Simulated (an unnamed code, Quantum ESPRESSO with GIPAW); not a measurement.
# From a field gradient to a quadrupolar line: 23Na in NaHF2

A plane-wave PAW calculation (PBE, the unnamed code) gives this electric field gradient, in 10²¹ V/m² and Cartesian axes, at one Na site of NaHF2 (atom 1; NaF6; site symmetry -3m):

```
     -0.2356        0.0000        0.0000
      0.0000       -0.2356        0.0000
      0.0000        0.0000        0.4713
```

23Na has spin 3/2, Q = 0.104 barn and |γ|/2π = 11.2688 MHz/T. The cell is the R-3m form of a database entry, hydrogen atoms relaxed, static and at 0 K. 

**Task.** Find C_Q, η_Q and ν_Q, and the shift and width of the central transition under fast MAS at 9.4 T and 20 T.

1. The tensor is symmetric and traceless. Its eigenvalues, ordered by size, are V_xx = -0.2356, V_yy = -0.2356 and V_zz = 0.4713.

2. η_Q = (V_xx − V_yy)/V_zz = 0.000.

3. C_Q = eQV_zz/h. One unit of 10²¹ V/m² with one barn gives 24.18 MHz, so C_Q = 24.18 × 0.104 × 0.4713 = 1.185 MHz. A spectrum shows its size, not its sign.

4. ν_Q = 3C_Q/[2I(2I−1)] = 0.593 MHz in size, and P_Q = |C_Q|√(1 + η²/3) = 1.185 MHz.

5. The resonances lie at ν0 = 105.93 and 225.38 MHz, so ν_Q/ν0 is 0.006 at most and second order holds. The centre of gravity moves by δ_Q = −(3/40)(P_Q/ν0)² F × 10⁶ ppm, with F = [I(I+1) − 3/4]/[I²(2I−1)²] = 0.3333: -3.13 ppm at 9.4 T and -0.691 ppm at 20 T.

6. Summing the second-order term over orientations gives a full width of 6.71 ppm (0.71 kHz) and 1.48 ppm (0.33 kHz). In ppm both fall as 1/B²: (9.4/20)² = 0.221. The spinning rate must pass the static width for this shape to show cleanly.

The run (unnamed code, SCF and fields at the nuclei, PBE, NaHF2, 4 atoms, k-mesh 6×6×6, cutoff 420 eV) took 1.1 s on 2 threads of Intel Xeon Platinum 8259CL at 2.50GHz (Skylake/Cascade Lake), shared host.

[Banner, clock, file and message-heading lines were taken out of the pw.x and gipaw.x logs.]

[Logs are printed without paths, hosts, clocks, repeated set-up lines and the standing remarks that a program may print on its own settings, such as how far it seeks lower states.]

[Hosts, paths, dates, database ids (printed as entryN), source tags and the programs' standing remarks are cut or masked in the printed files.]

[This study's Quantum ESPRESSO runs used a patched development version (8.0dev).]
